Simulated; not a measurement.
All by the program, PBEsol, independent particles, without spin-orbit coupling, without spin polarisation; meshes and broadenings differ.

Order these by static polarisability along x, highest first.
A. NiSeS sheet (P3m1), 3.4 Å² an atom
B. Te2Pd sheet (P-3m1), 4.7 Å² an atom
C. PdS2 sheet (P-3m1), 3.6 Å² an atom
D. ZrSeS sheet (P3m1), 4.0 Å² an atom

B (23.32 Å), A (17.89 Å), C (9.51 Å), D (6.78 Å).

For reference: PdS2 sheet, least direct gap 1.37 eV, static polarisability 9.51 Å, strongest peak along the first axis at 1.68 eV; NiSeS sheet, least direct gap 0.75 eV, static polarisability 17.89 Å, strongest peak along the first axis at 1.07 eV; Te2Pd sheet, least direct gap 0.55 eV, static polarisability 23.32 Å, strongest peak along the first axis at 1.02 eV; ZrSeS sheet, least direct gap 1.21 eV, static polarisability 6.78 Å, strongest peak along the first axis at 1.90 eV.

Note: cells built here by substitution need not match a known phase.

Measured cost of this study's runs, whether or not they are used above (3 atoms, cutoff 420 eV), on shared hosts:

| run | level | formula | k-mesh | dense mesh | hardware | wall time |
| --- | --- | --- | --- | --- | --- | --- |
| cell relaxation | PBE | PdS2 | 9×9×1 | – | 4 threads of AMD EPYC 9R45 (Zen 5) | 2.1 s |
| SCF and bands | PBE | PdS2 | 9×9×1 | – | 4 threads of AMD EPYC 9R45 (Zen 5) | 0.86 s |
| SCF and optical response | PBEsol | PdS2 | 9×9×1 | 15×15×1 | 4 threads of AMD EPYC 9R45 (Zen 5) | 4.7 s |
| cell relaxation | PBE, spin-polarised | NiSeS | 9×9×1 | – | 4 threads of AMD EPYC 9R14 (Zen 4) | 19 s |
| SCF and bands | PBE, spin-polarised | NiSeS | 9×9×1 | – | 4 threads of AMD EPYC 9R14 (Zen 4) | 10 s |
| SCF and optical response | PBEsol | NiSeS | 9×9×1 | 18×18×1 | 4 threads of AMD EPYC 9R14 (Zen 4) | 32 s |
| cell relaxation | PBE | Te2Pd | 8×8×1 | – | 4 threads of Intel Xeon Platinum 8259CL at 2.50GHz (Skylake/Cascade Lake) | 14 s |
| SCF and bands | PBE | Te2Pd | 8×8×1 | – | 4 threads of Intel Xeon Platinum 8259CL at 2.50GHz (Skylake/Cascade Lake) | 4.4 s |
| SCF and optical response | PBEsol | Te2Pd | 8×8×1 | 15×15×1 | 4 threads of Intel Xeon Platinum 8259CL at 2.50GHz (Skylake/Cascade Lake) | 29 s |
| cell relaxation | PBE | ZrSeS | 9×9×1 | – | 4 threads of Intel Xeon Platinum 8259CL at 2.50GHz (Skylake/Cascade Lake) | 15 s |
| SCF and bands | PBE | ZrSeS | 8×8×1 | – | 4 threads of Intel Xeon Platinum 8259CL at 2.50GHz (Skylake/Cascade Lake) | 7.7 s |
| SCF and optical response | PBEsol | ZrSeS | 8×8×1 | 15×15×1 | 4 threads of Intel Xeon Platinum 8259CL at 2.50GHz (Skylake/Cascade Lake) | 45 s |
